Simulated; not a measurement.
# TlS (Pm-3m): a soft mode frozen in, part 2 of 2

Aim: this structure of TlS (Pm-3m) is to be tested for unstable modes, and one is followed downhill.

DFT LDA, scalar-relativistic, plane waves, norm-conserving pseudopotentials.

So far, highest frequency on the path or at a solved wavevector (cm⁻¹): step 2 (phonons on a q mesh) 196. Also lowest frequency on the path (cm⁻¹): step 2 -130.

## 5. Energy along the mode, all amplitudes (two of the runs are shown above)

An imaginary frequency means negative curvature, so the energy should fall and then rise again as anharmonic terms take over.

This step gave:

* depth at the lowest point sampled: 15.49 meV/atom
* largest atomic shift at that point: 0.45 Å

The energy from the parent by largest atomic shift:

```
largest atomic shift (Å)  energy from the parent (meV/atom)
                   0.000                                  0
                   0.040                             -0.434
                   0.080                              -1.70
                   0.140                              -4.79
                   0.220                              -9.75
                   0.320                              -14.6
                   0.450                              -15.5
                   0.600                              -6.35
```

Displacement at unit largest shift by atom:

```
atom  x (Å)  y (Å)  z (Å)  size
 Tl1   0.00   0.00   0.00  0.00
 Tl2   0.00   0.00   0.00  0.00
 Tl3   0.00   0.00   0.00  0.00
 Tl4   0.00   0.00   0.00  0.00
  S5  -1.00   0.00   0.00  1.00
  S6   1.00   0.00   0.00  1.00
  S7   0.00   0.00   0.00  0.00
  S8   0.00   0.00   0.00  0.00
```

The lowest of the steps tried is at 0.45 Å, 15.5 meV/atom below the parent; the bottom of the well need not coincide with a step.

## 6. Relaxing from the distorted cell

Starting from the lowest point found, all atoms and the cell are let go, so that strain and other modes of the same symmetry can join in.

input.yaml

```yaml
crystal:
  lattice:
    - [-3.4754270831, 0.0, 0.0]
    - [0.0, 0.0, -6.9508541661]
    - [0.0, -6.9508541661, -3.4754270831]
  atoms:
    - { symbol: Tl, position: [0.5, 0.625, 0.25] }
    - { symbol: Tl, position: [0.5, 0.125, 0.25] }
    - { symbol: Tl, position: [0.5, 0.375, 0.75] }
    - { symbol: Tl, position: [0.5, 0.875, 0.75] }
    - { symbol: S, position: [0.1294804895, 0.75, 0.5] }
    - { symbol: S, position: [-0.1294804895, 0.25, 0.5] }
    - { symbol: S, position: [0.0, 0.5, 1.0] }
    - { symbol: S, position: [0.0, 1.0, 1.0] }
kpoints:
  mp_grid: { grid: [10, 6, 6] }
hamiltonian:
  xc: lda
  pseudopotentials: { kind: nc }
scf:
  occupations: { method: methfessel_paxton, width: 0.15 }
output:
  forces: true
  stress: true
  eigenvalues: true
relax:
  adjacent_minimum: "off"
  f_tol: 0.002
  max_steps: 120
  cell: { stress_tol: 0.03 }
```

On the command line:

```bash
$ dft run input.yaml --threads 4 --pin off --max-ram 7168MiB --backend cpu --events-out ev --progress --plain --runs-dir out
```

Numbers of over 12 decimals in the logs are rounded to 6 here.

The program printed:

```text
[...]
Crystal: 8 atoms, lattice volume = 167.913 Å³
Basis set: ecut = 843.552974 eV, 9333 PW (Γ)
Bands: 46, of which v1, the nominal top of the filled ones, is band 38 counted from 1 (37 counted from 0)
Symmetry: 8 space group operations
[...]
k-points: 78 of 360
[...]
SCF iter   1: F=—  HF=-7808.294291 eV  |F-HF|=—  |Δ(HF+E_count)|=         —  Δρ=1.85e-2  dr2=5.62e-1  ethr=3.10e-3  ⟨swp⟩=7.6  Hψ=15288  notcnv=0
[...]
SCF iter   8: F=-7808.125787 eV  HF=-7808.125787 eV  |F-HF|=7.75e-9  |Δ(HF+E_count)|=   1.10e-7  S|Δr|=    0.00e0  Δρ=2.62e-6  dr2=1.86e-8  ethr=1.32e-10  ⟨swp⟩=11.0  Hψ=21060  notcnv=0
SCF 1 converged in 8 iterations: F = -7808.125787 eV  dr2 = 1.86e-8
relax step   1: F+E_penalty+E_count = -7808.12578660 eV  Δ(F+E_penalty+E_count) = +0.000e0 eV  max|allowed force component| = 5.095e-1 eV/Å  Δτ_max = 0.0000 Å  P = +1.354 GPa  Ω = 167.913 Å³  (8 SCF iters, dr2 threshold 1.00e-7 eV, accepted)
Crystal: 8 atoms, lattice volume = 174.873 Å³
Basis set: ecut = 843.552974 eV, 9737 PW (Γ)
[...]
iter 1 solved again at ethr=2.89e-4 eV; its pass at ethr=3.10e-3 eV (dr2=2.19e-1 eV) is discarded
[...]
SCF iter   6: F=-7808.034332 eV  HF=-7808.034333 eV  |F-HF|=2.49e-7  |Δ(HF+E_count)|=   2.38e-6  S|Δr|=    0.00e0  Δρ=1.55e-5  dr2=6.55e-7  ethr=1.05e-9  ⟨swp⟩=6.7  Hψ=19695  notcnv=0
SCF 2 converged in 6 iterations: F = -7808.034332 eV  dr2 = 6.55e-7
relax step   2: F+E_penalty+E_count = -7808.03433229 eV  Δ(F+E_penalty+E_count) = +9.145e-2 eV  max|allowed force component| = 9.160e-1 eV/Å  Δτ_max = 0.1735 Å  P = -0.227 GPa  Ω = 174.873 Å³  energy of the carried Pulay correction = -8.596e-4 eV  (6 SCF iters, dr2 threshold 8.00e-7 eV, rejected (line search))
Crystal: 8 atoms, lattice volume = 172.153 Å³
Basis set: ecut = 843.552974 eV, 9581 PW (Γ)
[...]
SCF iter  10: F=-7808.225148 eV  HF=-7808.225148 eV  |F-HF|=1.00e-11  |Δ(HF+E_count)|=  1.55e-11  S|Δr|=    0.00e0  Δρ=3.94e-8  dr2=9.32e-12  ethr=1.00e-12  ⟨swp⟩=7.4  Hψ=19849  notcnv=0
the search or the solves at the SCF's close seem to have found levels that the self-consistency loop had missed (the run counts 1). By its estimate they hold under 1e-12 electrons; where the run keeps them, the occupations were computed again with them
SCF 3 converged in 10 iterations: F = -7808.225148 eV  dr2 = 9.32e-12
relax step   3: F+E_penalty+E_count = -7808.22514771 eV  Δ(F+E_penalty+E_count) = -9.936e-2 eV  max|allowed force component| = 1.134e-1 eV/Å  Δτ_max = 0.0654 Å  P = -0.077 GPa  Ω = 172.153 Å³  energy of the carried Pulay correction = -5.278e-4 eV  (10 SCF iters, accepted)
[...]
relax step   4: F+E_penalty+E_count = -7808.23524283 eV  Δ(F+E_penalty+E_count) = -1.010e-2 eV  max|allowed force component| = 3.207e-2 eV/Å  Δτ_max = 0.0703 Å  P = +0.205 GPa  Ω = 172.557 Å³  energy of the carried Pulay correction = -5.774e-4 eV  (6 SCF iters, dr2 threshold 8.00e-7 eV, accepted)
[...]
relax step   5: F+E_penalty+E_count = -7808.23669143 eV  Δ(F+E_penalty+E_count) = -1.449e-3 eV  max|allowed force component| = 1.997e-2 eV/Å  Δτ_max = 0.0326 Å  P = -0.111 GPa  Ω = 174.083 Å³  energy of the carried Pulay correction = -7.637e-4 eV  (5 SCF iters, dr2 threshold 3.02e-7 eV, accepted)
[...]
relax step   6: F+E_penalty+E_count = -7808.23706496 eV  Δ(F+E_penalty+E_count) = -3.735e-4 eV  max|allowed force component| = 7.634e-4 eV/Å  Δτ_max = 0.0023 Å  P = +0.004 GPa  Ω = 173.747 Å³  energy of the carried Pulay correction = -7.229e-4 eV  (4 SCF iters, dr2 threshold 1.03e-7 eV, accepted)
[...]
SCF iter   5: F=-7808.237944 eV  HF=-7808.237944 eV  |F-HF|=6.37e-12  |Δ(HF+E_count)|=  7.37e-11  S|Δr|=    0.00e0  Δρ=7.38e-8  dr2=1.49e-11  ethr=1.00e-12  ⟨swp⟩=8.1  Hψ=22874  notcnv=0
SCF 7 converged in 5 iterations: F = -7808.237944 eV  dr2 = 1.49e-11
relax step   7: F+E_penalty+E_count = -7808.23794436 eV  Δ(F+E_penalty+E_count) = -8.794e-4 eV  max|allowed force component| = 7.423e-4 eV/Å  Δτ_max = 0.0000 Å  P = +0.010 GPa  Ω = 173.747 Å³  stress off target by 1.67e-2 GPa  SCF on the basis re-selected at this cell (its energy is not comparable with the rows above)  (5 SCF iters)
basis re-selected at this cell: Δ(F+E_penalty+E_count) = -8.794e-4 eV, ΔP = +0.006 GPa vs the last step (what re-selecting the basis moved, of the pressure what is left beyond the Pulay correction that the steps carried, after the strain that the cell walked since its last selection, with what the two solves' SCF thresholds leave and, on support functions, any second-order correction that the steps lacked; it is no m [...]
SCF converged after 5 iterations
[...]
Free energy (F): -7808.237944 eV
[...]
Internal energy: -7808.238444 eV  (E = F + TS)
E sigma→0 (E₀):  -7808.238069 eV
Entropy (-TS):   0.000499 eV (0.062 meV/atom)
Fermi energy:    9.433833 eV
[...]
--- Forces (eV/Å), atoms counted from 1 ---
  atom   1  Tl    -0.00000000    -0.00074232    -0.00000000
  atom   2  Tl     0.00000000    -0.00074232    -0.00000000
  atom   3  Tl     0.00000000     0.00074232     0.00000000
  atom   4  Tl    -0.00000000     0.00074232     0.00000000
  atom   5  S      0.00067883    -0.00000000     0.00000000
  atom   6  S     -0.00067883     0.00000000    -0.00000000
  atom   7  S      0.00000000     0.00000000     0.00000000
  atom   8  S      0.00000000     0.00000000    -0.00000000
  max |Σ_I F_I| component: 1.73e-18 eV/Å
--- Stress (GPa, compression-positive) ---
        0.016651      -0.000000       0.000000
       -0.000000      -0.002300      -0.000000
        0.000000      -0.000000       0.015381
  P = ⅓ Tr σ = 0.0099 GPa (0.099 kbar)
--- Band table (eV; the first three rows and the last of 78) ---
  k-point 0: bands = [... 34 lower, 8.8116, 8.8547, 8.9434, 9.0102, 9.0637, 11.2586, 11.5919, 13.2969, ... 4 higher]
  k-point 1: bands = [... 34 lower, 8.8326, 8.9119, 8.9447, 9.0405, 9.9354, 10.6469, 12.4173, 12.6130, ... 4 higher]
  k-point 2: bands = [... 34 lower, 8.6685, 8.8460, 8.9447, 9.0037, 10.1691, 10.8543, 11.8245, 13.5335, ... 4 higher]
  k-point 77: bands = [... 34 lower, 7.7188, 7.7898, 8.5684, 8.6723, 9.1048, 9.1118, 12.0313, 12.1639, ... 4 higher]
--- Relaxed structure (6 steps of the walk, 5 accepted, 1 SCFs on fresh bases) ---
  F+E_penalty+E_count = -7808.23794436 eV   max|allowed force component| = 7.423e-4 eV/Å   (the final SCF, on the basis selected at the relaxed cell)
  cell:  # Å, volume = 173.7474 Å³
    - [-3.580143, 0, 0]
    - [0, 2.503375707314544e-11, -6.960209]
    - [0, -6.972615, -3.480105]
  atoms:
    - { symbol: Tl, position: [0.5, 0.630990, 0.238021] }
    - { symbol: Tl, position: [0.5, 0.130990, 0.238021] }
    - { symbol: Tl, position: [0.5, 0.369010, 0.761979] }
    - { symbol: Tl, position: [0.5, 0.869010, 0.761979] }
    - { symbol: S, position: [0.174933, 0.750000, 0.500000] }
    - { symbol: S, position: [-0.174933, 0.25, 0.5] }
    - { symbol: S, position: [-2.495698276065505e-19, 0.5, 1.0] }
    - { symbol: S, position: [-2.495698276065505e-19, 1.000000, 1.0] }
```

Elapsed: 2.5 min, on 4 threads of Arm Neoverse V2, shared host; peak memory 1.4 GiB.

Step by step:

```
step  energy less that of the first step (eV)  largest force component (eV/Å)  pressure (GPa)  volume (Å³)
   1                                   0.0000                          0.5095            1.35       167.91
   2                                   0.0915                          0.9160           -0.23       174.87
   3                                  -0.0994                          0.1134           -0.08       172.15
   4                                  -0.1095                          0.0321            0.20       172.56
   5                                  -0.1109                          0.0200           -0.11       174.08
   6                                  -0.1113                          0.0008            0.00       173.75
  7*                                  -0.1122                          0.0007            0.01       173.75
```

Relaxation steps marked * repeat the geometry before them on a plane-wave basis chosen anew for their cell, so energy and pressure can jump there. Relaxation step 2 was tried and not accepted.

Forces are held to the 8 operations that the run works with; a distortion that breaks them can't arise in this run.

```
conventional cell, symmetrised  before   after  change
                         a (Å)   6.951   6.960  +0.1 %
                         b (Å)  13.902  13.945  +0.3 %
                         c (Å)   3.475   3.580  +3.0 %
              volume (Å³/atom)   20.99   21.72  +3.5 %
```

The atoms that moved most (Å, as changes of fractional coordinates times the final cell):

```
atom      dx      dy     dz  length
  S6   0.163   0.000  0.000   0.163
  S5  -0.163   0.000  0.000   0.163
 Tl4   0.000  -0.084  0.000   0.084
 Tl3   0.000  -0.084  0.000   0.084
 Tl2   0.000   0.084  0.000   0.084
 Tl1   0.000   0.084  0.000   0.084
```

Numbers from this step:

| Item | Value |
| --- | --- |
| pressure | 0.009911 GPa |
| volume per atom | 21.72 Å³ |

The distorted start has space group Cmme; the relaxation ends in Cmme.

## 7. The new phase in its own primitive cell

The relaxed structure is symmetrised, reduced to its primitive cell and relaxed tightly, as its phonons need.

input.yaml

```yaml
crystal:
  lattice:
    - [3.4801045772, -6.9726147646, 0.0]
    - [3.4801045772, 6.9726147646, 0.0]
    - [0.0, 0.0, 3.5801433298]
  atoms:
    - { symbol: Tl, position: [0.8690104817, 0.6309895183, 0.5] }
    - { symbol: Tl, position: [0.3690104817, 0.1309895183, 0.5] }
    - { symbol: Tl, position: [0.1309895183, 0.3690104817, 0.5] }
    - { symbol: Tl, position: [0.6309895183, 0.8690104817, 0.5] }
    - { symbol: S, position: [0.25, 0.75, 0.8250668669] }
    - { symbol: S, position: [0.75, 0.25, 0.1749331331] }
    - { symbol: S, position: [0.5, 0.5, 0.0] }
    - { symbol: S, position: [0.0, 0.0, 0.0] }
kpoints:
  mp_grid: { grid: [6, 6, 10] }
hamiltonian:
  xc: lda
  pseudopotentials: { kind: nc }
scf:
  occupations: { method: methfessel_paxton, width: 0.15 }
output:
  forces: true
  stress: true
  eigenvalues: true
relax:
  adjacent_minimum: "off"
  f_tol: 0.001
  max_steps: 60
  cell: { stress_tol: 0.01 }
```

The program printed:

```text
[...]
Crystal: 8 atoms, lattice volume = 173.747 Å³
Basis set: ecut = 843.552974 eV, 9689 PW (Γ)
Bands: 46, of which v1, the nominal top of the filled ones, is band 38 counted from 1 (37 counted from 0)
Symmetry: 8 space group operations
[...]
k-points: 78 of 360
[...]
- [3.480438, 6.972114, 0.0]
    - [0.0, 0.0, 3.580606]
  atoms:
    - { symbol: Tl, position: [0.869017, 0.630983, 0.5] }
    - { symbol: Tl, position: [0.369017, 0.130983, 0.5] }
    - { symbol: Tl, position: [0.130983, 0.369017, 0.5] }
    - { symbol: Tl, position: [0.630983, 0.869017, 0.5] }
    - { symbol: S, position: [0.250000, 0.75, 0.825097] }
    - { symbol: S, position: [0.75, 0.250000, 0.174903] }
    - { symbol: S, position: [0.5, 0.5, 0.0] }
    - { symbol: S, position: [0, 0, 0.0] }
[key lines of the parts left out:]
SCF converged after 4 iterations
Free energy (F): -7808.237947 eV
Fermi energy:    9.431298 eV
P = ⅓ Tr σ = 0.0006 GPa (0.006 kbar)
```

The job ended after 93 s (4 threads; peak memory 1.4 GiB; 6.1 min of CPU time).

Little changed from the start: no atom moved by 0.005 Å and no cell edge by 0.1 %.

This step gave:

| Item | Value |
| --- | --- |
| pressure | 6.47e-4 GPa |

The largest force component left is 0.11 meV/Å and the pressure is 0.001 GPa, within the tolerances set. The cell now holds 21.72 Å³/atom.

## 8. The phases reached

The phases reached along the modes that were followed are set side by side.

Energies are those of the first relaxation, on the mesh of the frozen mode; space group, volume and gap are those of the last relaxation. Phases, by row:

```
                mode frozen in  space group  energy from parent (meV/atom)  volume (Å³/atom)  gap on mesh (eV)  lowest zone-centre optical mode (cm⁻¹)  largest shift (Å)
                        parent        Pm-3m                              0             20.99                 0                                       –                  –
q = (0, -0.5, -0.5), 130i cm⁻¹       P4/nmm                         -59.04             22.87                 0                                    21.1              0.626
q = (0, 0.25, -0.5), 109i cm⁻¹         Cmme                         -29.47             21.72                 0                                       –              0.626
```

## 9. What came out

| Item | Value |
| --- | --- |
| unstable mode of the parent | q = (0, 0.25, -0.5), 109i cm⁻¹ |
| depth at the lowest point sampled | 15.5 meV/atom |
| largest atomic shift at that point | 0.45 Å |
| space group reached (within 0.01 Å) | Cmme |
| energy gained over the parent (first relaxation, on the mesh of the frozen mode) | 29.5 meV/atom |
| volume per atom, phase reached | 21.7 Å³ |

Along this mode the structure falls into Cmme, 29.5 meV/atom below the parent. At the parent's cell the well is 15.49 meV/atom deep on the steps tried, with its lowest point at a shift of 0.45 Å. Relaxing atoms and cell changes the gain by +13.99 meV/atom against the lowest step (energies at zero smearing). The modes of the phase reached were not computed on this path. Of the 2 patterns followed to their end from this parent, this one ends 29.6 meV/atom above the lowest, P4/nmm. Each path keeps the symmetry of its pattern, so a lower phase may lie along a pattern not tried. With no gap, or one that is small against the smearing, the frequencies hang on the k mesh and the smearing, most of all near Kohn anomalies. The phonon runs are without spin polarisation, although the cell has an odd electron count. Spin-orbit coupling is left out, which can matter for the heavy elements here. A phonon run warned that its eigensolver left some bands unconverged in a pass.

[Logs are printed without paths, hosts, clocks, repeated set-up lines and the standing remarks that a program may print on its own settings, such as how far it seeks lower states.]

[Hosts, paths, dates, database ids (printed as entryN), source tags and the programs' standing remarks are cut or masked in the printed files.]
